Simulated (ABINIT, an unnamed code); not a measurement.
## A GW chain in ABINIT: PbI2 (P-3m1)

Wanted: ground state, empty states, screening and self-energy for PbI2 (P-3m1).

Main program and level: ABINIT 10.8.3; PBE and many-body steps on it, plane waves.

## 1. Set-up

It takes space group P-3m1 (No. 164, trigonal). Conventional cell: a = 4.555 Å, b = 4.555 Å, c = 6.977 Å, α = 90.00°, β = 90.00°, γ = 120.00°. Nearest to Pb lie 6 I at 3.21 Å. Nearest to I lie 3 Pb at 3.21 Å. Farther neighbours and most contacts between anions are not listed.

As a file:

```cif
data_structure
_symmetry_space_group_name_H-M 'P-3m1'
_symmetry_Int_Tables_number 164
_cell_length_a 4.5550
_cell_length_b 4.5550
_cell_length_c 6.9770
_cell_angle_alpha 90.000
_cell_angle_beta 90.000
_cell_angle_gamma 120.000
_cell_volume 125.36
loop_
_atom_site_label
_atom_site_type_symbol
_atom_site_symmetry_multiplicity
_atom_site_Wyckoff_symbol
_atom_site_fract_x
_atom_site_fract_y
_atom_site_fract_z
_atom_site_occupancy
Pb1 Pb 1 a 0.00000 0.00000 0.00000 1
I1 I 2 d 0.33333 0.66667 0.26500 1
```

The cell and positions come from the Crystallography Open Database and are kept as given unless a step says otherwise. Spin-orbit coupling is left out unless a step names it.

## 2. Ground state

This step: ABINIT 10.8.3; DFT, PBE, plane waves, norm-conserving pseudopotentials.

The ground-state density comes first.

Contents of run.abi:

```
acell 3*1.0 Angstrom
rprim 
  4.554999999978 0.000000000005 0.000000000000
  -2.277499999993 3.944745714217 0.000000000000
  0.000000000000 0.000000000000 6.977000000000
ntypat 2
znucl 82 53
natom 3
typat 1 2 2
xred 
  0.000000000000 0.000000000000 0.000000000000
  0.333333333333 0.666666666667 0.265000000000
  0.666666666667 0.333333333333 0.735000000000
pp_dirpath "pseudos"
pseudos "Pb.upf, I.upf"
ecut 31
ngkpt 6 6 4
nshiftk 1
shiftk 0 0 0
kptopt 1
chksymbreak 0
nband 19
occopt 1
tolvrs 1e-10
nstep 60
prtwf 0
optforces 0
optstress 0
indata_prefix "in"
outdata_prefix "out"
tmpdata_prefix "tmp"
```

Started as:

```
$ OMP_NUM_THREADS=1 mpirun -n 4 abinit run.abi > log
```

Numbers of over 12 decimals in the logs are rounded to 6 here.

Log:

```text
.Version 10.8.3 of ABINIT. v10.8.2 released Aug 2026.

 Symmetries : space group P-3 m 1 (#164); Bravais hP (primitive hexag.)
================================================================================
 Values of the parameters that define the memory need of the present run
     intxc =       0    ionmov =       0      iscf =       7    lmnmax =       6
     lnmax =       6     mgfft =      72  mpssoang =       3    mqgrid =    3305
     natom =       3  nloc_mem =       1    nspden =       1   nspinor =       1
    nsppol =       1      nsym =      12    n1xccc =    2501    ntypat =       2
    occopt =       1   xclevel =       2
-    mband =          19        mffmem =           1         mkmem =           6
       mpw =        7008          nfft =      145800          nkpt =          24
================================================================================
  Rough estimation (10% accuracy) of disk space for files :
================================================================================

--------------------------------------------------------------------------------
------------- Echo of variables that govern the present computation ------------
--------------------------------------------------------------------------------
 -outvars: echo values of preprocessed input variables --------
            acell      1.8897261259E+00  1.8897261259E+00  1.8897261259E+00 Bohr

      chksymbreak           0
             ecut      3.10000000E+01 Hartree
-          fftalg         312

              ixc     -101130
              kpt      0.00000000E+00  0.00000000E+00  0.00000000E+00
                       1.66666667E-01  0.00000000E+00  0.00000000E+00
                       3.33333333E-01  0.00000000E+00  0.00000000E+00
                       5.00000000E-01  0.00000000E+00  0.00000000E+00
                       1.66666667E-01  1.66666667E-01  0.00000000E+00
                       3.33333333E-01  1.66666667E-01  0.00000000E+00
                       3.33333333E-01  3.33333333E-01  0.00000000E+00
                       0.00000000E+00  0.00000000E+00  2.50000000E-01
                       1.66666667E-01  0.00000000E+00  2.50000000E-01
   [... 13 further rows ...]
                       3.33333333E-01  1.66666667E-01  5.00000000E-01
                       3.33333333E-01  3.33333333E-01  5.00000000E-01
         kptrlatt        6    0    0      0    6    0      0    0    4
          kptrlen      5.16462150E+01
P           mkmem           6
            natom           3
            nband          19
            ngfft          45      45      72
             nkpt          24
            nstep          60
             nsym          12
           ntypat           2
              occ      2.000000  2.000000  2.000000  2.000000  2.000000  2.000000
                       2.000000  2.000000  2.000000  2.000000  2.000000  2.000000
                       2.000000  2.000000  0.000000  0.000000  0.000000  0.000000
                       0.000000
        optforces           0
        optstress           0
            prtwf           0
            rprim      4.5550000000E+00  5.0000000000E-12  0.0000000000E+00
[...]
spgroup         164

           tolvrs      1.00000000E-10

             xred      0.0000000000E+00  0.0000000000E+00  0.0000000000E+00
[...]
znucl       82.00000   53.00000

================================================================================

 chkinp: Checking input parameters for consistency.

================================================================================
== DATASET  1 ==================================================================
-   mpi_nproc: 4, omp_nthreads: 1 (-1 if OMP is not activated)

--- !DatasetInfo
iteration_state: {dtset: 1, }
dimensions: {natom: 3, nkpt: 24, mband: 19, nsppol: 1, nspinor: 1, nspden: 1, mpw: 7008, }
cutoff_energies: {ecut:  31.0, pawecutdg:  -1.0, }
electrons: {nelect:   2.80000000E+01, charge:   0.00000000E+00, occopt:   1.00000000E+00, tsmear:   1.00000000E-02, }

 Real(R)+Recip(G) space primitive vectors, cartesian coordinates (Bohr,Bohr^-1):
 R(1)=  8.6077025  0.0000000  0.0000000  G(1)=  0.1161750  0.0670737  0.0000000
 R(2)= -4.3038513  7.4544890  0.0000000  G(2)=  0.0000000  0.1341474  0.0000000
 R(3)=  0.0000000  0.0000000 13.1846192  G(3)=  0.0000000  0.0000000  0.0758460
 Unit cell volume ucvol=  8.4600459E+02 bohr^3
 Angles (23,13,12)=  9.00000000E+01  9.00000000E+01  1.20000000E+02 degrees

 getcut: wavevector=  0.0000  0.0000  0.0000  ngfft=  45  45  72
         ecut(hartree)=     31.000   => boxcut(ratio)=   2.03948

--- Pseudopotential description ------------------------------------------------
- Pb Generated using ONCVPSP code by D. R. Hamann
- 82.00000  14.00000  171031                  znucl, zion, pspdat
12 -101130 2 -1 1678                          pspcod,pspxc,lmax,lloc,mmax
     nproj     2     2     2
  pspatm : epsatm=   44.51699805
         --- l  ekb(1:nproj) -->
[...]
pspatm: atomic psp has been read  and splines computed

- I Generated using ONCVPSP code by D. R. Hamann
- 53.00000   7.00000  171031                  znucl, zion, pspdat
12 -101130 2 -1 1196                          pspcod,pspxc,lmax,lloc,mmax
     nproj     2     2     2
  pspatm : epsatm=   19.17056757
         --- l  ekb(1:nproj) -->
[...]
pspatm: atomic psp has been read  and splines computed

   2.32002773E+03                                ecore*ucvol(ha*bohr**3)
--------------------------------------------------------------------------------

_setup2: Arith. and geom. avg. npw (full set) are    6974.174    6974.166

================================================================================

--- !BeginCycle
iteration_state: {dtset: 1, }
solver: {iscf: 7, nstep: 60, nline: 4, wfoptalg: 0, }
tolerances: {tolvrs: 1.00E-10, }

     iter   Etot(hartree)      deltaE(h)  residm     vres2
 ETOT  1  -95.891809731064    -9.589E+01 2.700E-01 2.838E+02
 ETOT  2  -96.326959030983    -4.351E-01 8.572E-03 2.323E+01
 ETOT  3  -96.328801956605    -1.843E-03 1.603E-03 8.575E-01
 ETOT  4  -96.328839887742    -3.793E-05 1.198E-03 9.713E-02
 ETOT  5  -96.328842514847    -2.627E-06 1.144E-03 2.811E-02
 ETOT  6  -96.328843582080    -1.067E-06 4.146E-04 2.216E-03
 ETOT  7  -96.328843651806    -6.973E-08 3.492E-04 3.387E-04
 ETOT  8  -96.328843665815    -1.401E-08 9.308E-05 1.017E-05
 ETOT  9  -96.328843666157    -3.420E-10 7.106E-05 2.018E-07
 ETOT 10  -96.328843666162    -5.315E-12 2.113E-05 3.141E-09
 ETOT 11  -96.328843666161     1.279E-12 2.466E-05 1.271E-10
 ETOT 12  -96.328843666163    -2.558E-12 7.373E-06 1.214E-11

 At SCF step   12       vres2   =  1.21E-11 < tolvrs=  1.00E-10 =>converged.

--- !ResultsGS
iteration_state: {dtset: 1, }
comment   : Summary of ground state results
lattice_vectors:
- [  8.6077025,   0.0000000,   0.0000000, ]
- [ -4.3038513,   7.4544890,   0.0000000, ]
- [  0.0000000,   0.0000000,  13.1846192, ]
lattice_lengths: [   8.60770,    8.60770,   13.18462, ]
lattice_angles: [ 90.000,  90.000, 120.000, ] # degrees, (23, 13, 12)
lattice_volume:   8.4600459E+02
convergence: {deltae: -2.558E-12, res2:  1.214E-11, residm:  7.373E-06, diffor:  0.000E+00, }
etotal    :  -9.63288437E+01
entropy   :   0.00000000E+00
fermie    :   4.77435820E-02
cartesian_stress_tensor: null
pressure_GPa: null
xred      :
- [  0.0000E+00,   0.0000E+00,   0.0000E+00, Pb]
- [  3.3333E-01,   6.6667E-01,   2.6500E-01,  I]
- [  6.6667E-01,   3.3333E-01,   7.3500E-01,  I]
cartesian_forces: null
force_length_stats: {min: null, max: null, mean: null, }

 Integrated electronic density in atomic spheres:
 ------------------------------------------------
 Atom  Sphere_radius  Integrated_density
[...]
3        2.00000          2.86286214
================================================================================

 ----iterations are completed or convergence reached----

 Mean square residual over all n,k,spin=   47.916E-09; max=  73.726E-07
 reduced coordinates (array xred) for    3 atoms
       0.000000000000      0.000000000000      0.000000000000
       0.333333333333      0.666666666667      0.265000000000
       0.666666666667      0.333333333333      0.735000000000
 rms dE/dt=  0.0000E+00; max dE/dt=  0.0000E+00; dE/dt below (all hartree)
    1       0.000000000000      0.000000000000      0.000000000000
    2       0.000000000000      0.000000000000      0.000000000000
    3       0.000000000000      0.000000000000      0.000000000000

 cartesian coordinates (angstrom) at end:
    1      0.000000     0.000000     0.000000
    2     -2.67e-12     2.629830     1.848905
    3      2.277500     1.314915     5.128095
 length scales=  1.889726125908  1.889726125908  1.889726125908 bohr
              =  1.000000000000  1.000000000000  1.000000000000 angstroms
 prteigrs : about to open file out_EIG
 Fermi (or HOMO) energy (hartree) =   0.04774   Average Vxc (hartree)=  -0.30261
 Eigenvalues (hartree) for nkpt=  24  k points:
 kpt#   1, nband= 19, wtk=  0.00694, kpt=  0.0000  0.0000  0.0000 (reduced coord)
  -0.54378   -0.54378   -0.54329   -0.54300   -0.54300   -0.40160   -0.37406   -0.20577
   0.00512    0.01016    0.01016    0.01342    0.01342    0.02177    0.13826    0.17140
   0.17140    0.28351    0.32387
 prteigrs : prtvol=0 or 1, do not print more k-points.

--- !EnergyTerms
iteration_state     : {dtset: 1, }
comment             : Components of total free energy in Hartree
kinetic             :  4.08791963237351E+01
hartree             :  2.53590847417317E+01
xc                  : -2.79408476911941E+01
Ewald energy        : -5.60272800698136E+01
psp_core            :  2.74233468312854E+00
local_psp           : -7.07477607805263E+01
non_local_psp       : -1.05935708732247E+01
total_energy        : -9.63288436661634E+01
total_energy_eV     : -2.62124137162869E+03
band_energy         : -7.48583576546798E+00

== END DATASET(S) ==============================================================
================================================================================

 -outvars: echo values of variables after computation  --------
           etotal     -9.6328843666E+01
            nband          19
             nkpt          24
          spgroup         164
 [... the other variables as echoed above ...]

 Calculation completed.
```

It took 59 s on 4 MPI ranks of Arm Neoverse N1, shared host; peak memory 0.41 GiB.

This step gave:

- total energy: -2621.2414 eV
- gap: 2.221 eV
- k of the valence top: 0, 0, 0.5
- k of the conduction bottom: 0, 0, 0.5
- least direct gap: 2.221 eV

The gap is direct, at (0.000, 0.000, 0.500).

[end of part 1 of 3]

[Paths, hosts, dates, memory and timing lines, banners, echoed tables and standing remarks are left out of the program output.]

[Logs are printed without paths, hosts, clocks, repeated set-up lines and the standing remarks that a program may print on its own settings, such as how far it seeks lower states.]

[Runs of the session that timed out or met a known fault of the program may be left out.]

[Hosts, paths, dates, database ids (printed as entryN), source tags and the programs' standing remarks are cut or masked in the printed files.]

[G0W0 gaps are taken among the corrected bands and points alone; a level outside them can change the order at an edge.]

[Where the unnamed code stands beside ABINIT at settings called matched, ABINIT's density can come from a denser mesh and the files from another edition; pairs whose starting gaps differed by over 0.03 eV were left out, so agreement reads better than it is.]
